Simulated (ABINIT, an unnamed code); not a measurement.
# HCl (Imm2): one start, several treatments of the self-energy, part 2 of 2

Aim: compare treatments of exchange, screening and correlation for the gap of HCl (Imm2).

ABINIT 10.8.3; LDA and many-body steps on it, plane waves. Known limits of the many-body steps: not at the basis limit; coarse k mesh.

So far. Step 5 (G0W0, von der Linden-Horsch plasmon pole): Against G0W0 in ABINIT (4×4×4 mesh, 68 bands, screening to 141.5 eV, Godby-Needs plasmon pole), the gap moves by +0.374 eV. Step 6 (G0W0, Hybertsen-Louie plasmon pole): Against G0W0 in ABINIT (4×4×4 mesh, 68 bands, screening to 141.5 eV, Godby-Needs plasmon pole), the gap moves by +0.259 eV.

## 7. One-shot Hartree-Fock

This step: one-shot Hartree-Fock on LDA, plane waves, norm-conserving pseudopotentials.

The input, run.abi:

```
acell 3*1.0 Angstrom
rprim 
  -2.125369000000 2.874181000000 2.171904000000
  2.125369000000 -2.874181000000 2.171904000000
  2.125369000000 2.874181000000 -2.171904000000
ntypat 2
znucl 1 17
natom 2
typat 1 2
xred 
  0.686524000000 0.686524000000 0.000000000000
  0.981476000000 0.981476000000 0.000000000000
pp_dirpath "pseudos"
pseudos "H.upf, Cl.upf"
ecut 31
ngkpt 4 4 4
nshiftk 1
shiftk 0 0 0
kptopt 1
chksymbreak 0
istwfk *1
occopt 1
irdwfk 1
optdriver 4
nband 8
gwcalctyp 5
ecutsigx 31
symsigma 1
nkptgw 1
kptgw 
  0.0000000000 0.0000000000 0.0000000000
bdgw 
  3 6
ixc_sigma 40
fftgw 31
indata_prefix "in"
outdata_prefix "out"
tmpdata_prefix "tmp"
```

The run is started by

```sh
$ OMP_NUM_THREADS=1 mpirun -n 4 abinit run.abi > log
```

Output:

```text
.Version 10.8.3 of ABINIT. v10.8.2 released Aug 2026.

 Symmetries : space group Im m 2 (# 44); Bravais oI (body-center ortho.)
[... echo of the input left out ...]
== DATASET  1 ==================================================================
-   mpi_nproc: 4, omp_nthreads: 1 (-1 if OMP is not activated)

--- !DatasetInfo
iteration_state: {dtset: 1, }
dimensions: {natom: 2, nkpt: 18, mband: 8, nsppol: 1, nspinor: 1, nspden: 1, mpw: 2970, }
cutoff_energies: {ecut:  31.0, pawecutdg:  -1.0, }
[...]
4  -4.116 -14.184 -19.052   0.000   1.000   0.000 -19.052  -4.868  -8.985
        5   0.687  -7.481  -3.244   0.000   1.000   0.000  -3.244   4.237   4.924
        6   4.450  -9.304  -4.337   0.000   1.000   0.000  -4.337   4.968   9.417

== END DATASET(S) ==============================================================
================================================================================

 -outvars: echo values of variables after computation  --------
           etotal      0.0000000000E+00
            nband           8
             nkpt          18
          spgroup          44
 [... the other variables as echoed above ...]

 Calculation completed.
```

This step gave:

| Item | Value |
| --- | --- |
| quasiparticle gap on the points computed | 13.90 eV |
| starting gap on the mesh | 4.804 eV |
| k of the valence top | 0, 0, 0 |
| k of the conduction bottom | 0, 0, 0 |
| least direct quasiparticle gap on the computed points | 13.90 eV |

Against G0W0 in ABINIT (4×4×4 mesh, 68 bands, screening to 141.5 eV, Godby-Needs plasmon pole), the gap moves by +4.792 eV.

## 8. Screening, 4×4×4 mesh, 68 bands, screening to 141.5 eV

This step: RPA screening on LDA, plane waves, norm-conserving pseudopotentials.

run.abi: that of step 7 with these lines changed.

```diff
@@ -23,14 +23,14 @@
 irdwfk 1
-optdriver 4
-nband 8
-gwcalctyp 5
-ecutsigx 31
-symsigma 1
-nkptgw 1
-kptgw 
-  0.0000000000 0.0000000000 0.0000000000
-bdgw 
-  3 6
-ixc_sigma 40
-fftgw 31
+optdriver 3
+nband 68
+ecuteps 5.2
+inclvkb 2
+awtr 1
+symchi 1
+gwcalctyp 2
+nfreqre 16
+freqremax 40 eV
+nfreqim 8
+spmeth 1
+nomegasf 120
 indata_prefix "in"
```

Output:

```text
.Version 10.8.3 of ABINIT. v10.8.2 released Aug 2026.

 Symmetries : space group Im m 2 (# 44); Bravais oI (body-center ortho.)
[... echo of the input left out ...]
== DATASET  1 ==================================================================
-   mpi_nproc: 4, omp_nthreads: 1 (-1 if OMP is not activated)

--- !DatasetInfo
iteration_state: {dtset: 1, }
dimensions: {natom: 2, nkpt: 18, mband: 68, nsppol: 1, nspinor: 1, nspden: 1, mpw: 2970, }
cutoff_energies: {ecut:  31.0, pawecutdg:  -1.0, }
electrons: {nelect:   8.00000000E+00, charge:   0.00000000E+00, occopt:   1.00000000E+00, tsmear:   1.00000000E-02, }

 SCREENING: Calculation of the susceptibility and dielectric matrices

 Based on a program developped by R.W. Godby, V. Olevano, G. Onida, and L. Reining.
 Incorporated in ABINIT by V. Olevano, G.-M. Rignanese, and M. Torrent.
.Using double precision arithmetic ; gwpc =  8

[... cell and pseudopotentials left out ...]
--------------------------------------------------------------------------------

 ==== K-mesh for the wavefunctions ====
 Number of points in the irreducible wedge :    18
[... list of points left out ...]
 Together with  4 symmetry operations and time-reversal symmetry
 yields    64 points in the full Brillouin Zone.

 ==== Q-mesh for the screening function ====
 Number of points in the irreducible wedge :    18
[... list of points left out ...]
 Together with  4 symmetry operations and time-reversal symmetry
 yields    64 points in the full Brillouin Zone.

 setmesh: FFT mesh size selected  =    24x   24x   24
          total number of points  =        13824

 vcoul_init : cutoff-mode = AUXILIARY_FUNCTION
 q-points for optical limit:   1
     1)      0.000010    0.000020    0.000030

- screening: taking advantage of time-reversal symmetry
- Maximum band index for partially occupied states nbvw = 4
- Remaining bands to be divided among processors   nbcw = 64
- Number of bands treated by each node ~16

 Number of electrons calculated from density =    8.0000; Expected =    8.0000
 average of density, n =  0.022338
 r_s =    2.2027
 omega_plasma =   14.4171 [eV]

 calculating chi0 at frequencies [eV] :
  1    0.000000E+00    0.000000E+00
  2    2.666667E+00    0.000000E+00
  3    5.333333E+00    0.000000E+00
[...]
23    0.000000E+00    3.671783E+01
 24    0.000000E+00    5.169911E+01

--------------------------------------------------------------------------------
  q-point number  1        q = ( 0.000000, 0.000000, 0.000000) [r.l.u.]
--------------------------------------------------------------------------------
[... chi0 elements left out ...]
  [... further frequencies ...]

 No. of calculated frequencies >  15, stop printing
 For q-point:  0.000010 0.000020 0.000030
  dielectric constant =   1.7872
  dielectric constant without local fields =   2.1197

  Average fulfillment of the sum rule on Im[epsilon] for q-point    1 :     70.82  [%]
[... wings left out ...]
  q-point number  2        q = ( 0.250000, 0.000000, 0.000000) [r.l.u.]
--------------------------------------------------------------------------------
[... chi0 elements left out ...]
  [... further frequencies ...]

 No. of calculated frequencies >  15, stop printing
  Average fulfillment of the sum rule on Im[epsilon] for q-point    2 :     80.65  [%]

 [... 16 further q-points ...]
```

Numbers from this step:

* ε∞ with local fields, on this mesh, along the program's q direction: 1.787
* the same without local fields: 2.120
* plasma frequency: 14.42 eV
* plane waves in the screening matrix: 189

## 9. G0W0, contour deformation

This step: G0W0 on LDA, plane waves, norm-conserving pseudopotentials.

run.abi: that of step 8 with these lines changed.

```diff
@@ -23,14 +23,14 @@
 irdwfk 1
-optdriver 3
+optdriver 4
 nband 68
+gwcalctyp 2
+ecutsigx 31
+symsigma 1
+nkptgw 1
+kptgw 
+  0.0000000000 0.0000000000 0.0000000000
+bdgw 
+  3 6
 ecuteps 5.2
-inclvkb 2
-awtr 1
-symchi 1
-gwcalctyp 2
-nfreqre 16
-freqremax 40 eV
-nfreqim 8
-spmeth 1
-nomegasf 120
+irdscr 1
 indata_prefix "in"
```

Output:

```text
.Version 10.8.3 of ABINIT. v10.8.2 released Aug 2026.

 Symmetries : space group Im m 2 (# 44); Bravais oI (body-center ortho.)
[... echo of the input left out ...]
== DATASET  1 ==================================================================
-   mpi_nproc: 4, omp_nthreads: 1 (-1 if OMP is not activated)

--- !DatasetInfo
iteration_state: {dtset: 1, }
dimensions: {natom: 2, nkpt: 18, mband: 68, nsppol: 1, nspinor: 1, nspden: 1, mpw: 2970, }
cutoff_energies: {ecut:  31.0, pawecutdg:  -1.0, }
[...]
4  -4.116 -14.184 -19.052   1.679   0.816  -0.226 -16.785  -2.601  -6.718
[...]
6   4.450  -9.304  -4.337  -2.404   0.852  -0.174  -7.120   2.184   6.634
        6   0.000   0.000   0.000  -0.003   0.000   0.000  -0.002  -0.002  -0.002

== END DATASET(S) ==============================================================
================================================================================

 -outvars: echo values of variables after computation  --------
           etotal      0.0000000000E+00
            nband          68
             nkpt          18
          spgroup          44
 [... the other variables as echoed above ...]

 Calculation completed.
```

Numbers from this step:

```
G0W0 gap on the points computed              : 9.093 eV
starting gap on the mesh                     : 4.804 eV
k of the valence top                         : 0, 0, 0
k of the conduction bottom                   : 0, 0, 0
least direct G0W0 gap on the computed points : 9.093 eV
```

Against G0W0 in ABINIT (4×4×4 mesh, 68 bands, screening to 141.5 eV, Godby-Needs plasmon pole), the gap moves by −0.018 eV.

## 10. The runs together

```csv
run,mesh,bands,screening cutoff (eV),DFT gap (eV),gap on the mesh (eV),direct (eV),ε∞ used
"G0W0, Godby-Needs plasmon pole",4×4×4,68,141.5,4.804,9.111,9.111,1.78
"G0W0, von der Linden-Horsch plasmon pole",4×4×4,68,141.5,4.804,9.485,9.485,1.78
"G0W0, Hybertsen-Louie plasmon pole",4×4×4,68,141.5,4.804,9.370,9.370,1.78
one-shot Hartree-Fock,4×4×4,-,-,4.804,13.903,13.903,-
"G0W0, contour deformation",4×4×4,68,141.5,4.804,9.093,9.093,1.79
```

## 11. Outcome

| Property | Result |
| --- | --- |
| G0W0, Godby-Needs plasmon pole | 9.111 eV |
| G0W0, von der Linden-Horsch plasmon pole | 9.485 eV |
| G0W0, Hybertsen-Louie plasmon pole | 9.370 eV |
| one-shot Hartree-Fock | 13.903 eV |
| G0W0, contour deformation | 9.093 eV |
| known limits | not at the basis limit; coarse k mesh |

**Reading.** G0W0, von der Linden-Horsch plasmon pole: +0.374 eV against G0W0, Godby-Needs plasmon pole. G0W0, Hybertsen-Louie plasmon pole: +0.259 eV against G0W0, Godby-Needs plasmon pole. One-shot Hartree-Fock: +4.792 eV against G0W0, Godby-Needs plasmon pole. G0W0, contour deformation: −0.018 eV against G0W0, Godby-Needs plasmon pole. Bare exchange alone opens the gap to 13.90 eV; against G0W0, correlation takes back 4.79 eV. Bands and cutoff are finite, so the gap is not at the basis limit. The miss can reach some tenths of an eV and take either sign; the mesh is an error of its own. In the G0W0 runs levels were corrected at 1 k point alone, so a gap called «on the mesh» is the least over those, and an edge elsewhere would be missed. The 4×4×4 mesh is coarse for this cell, which bears on the long-range parts of exchange and screening.

[Paths, hosts, dates, memory and timing lines, banners, echoed tables and standing remarks are left out of the program output.]

[Logs are printed without paths, hosts, clocks, repeated set-up lines and the standing remarks that a program may print on its own settings, such as how far it seeks lower states.]

[Runs of the session that timed out or met a known fault of the program may be left out.]

[Hosts, paths, dates, database ids (printed as entryN), source tags and the programs' standing remarks are cut or masked in the printed files.]

[G0W0 gaps are taken among the corrected bands and points alone; a level outside them can change the order at an edge.]

[Where the unnamed code stands beside ABINIT at settings called matched, ABINIT's density can come from a denser mesh and the files from another edition; pairs whose starting gaps differed by over 0.03 eV were left out, so agreement reads better than it is.]
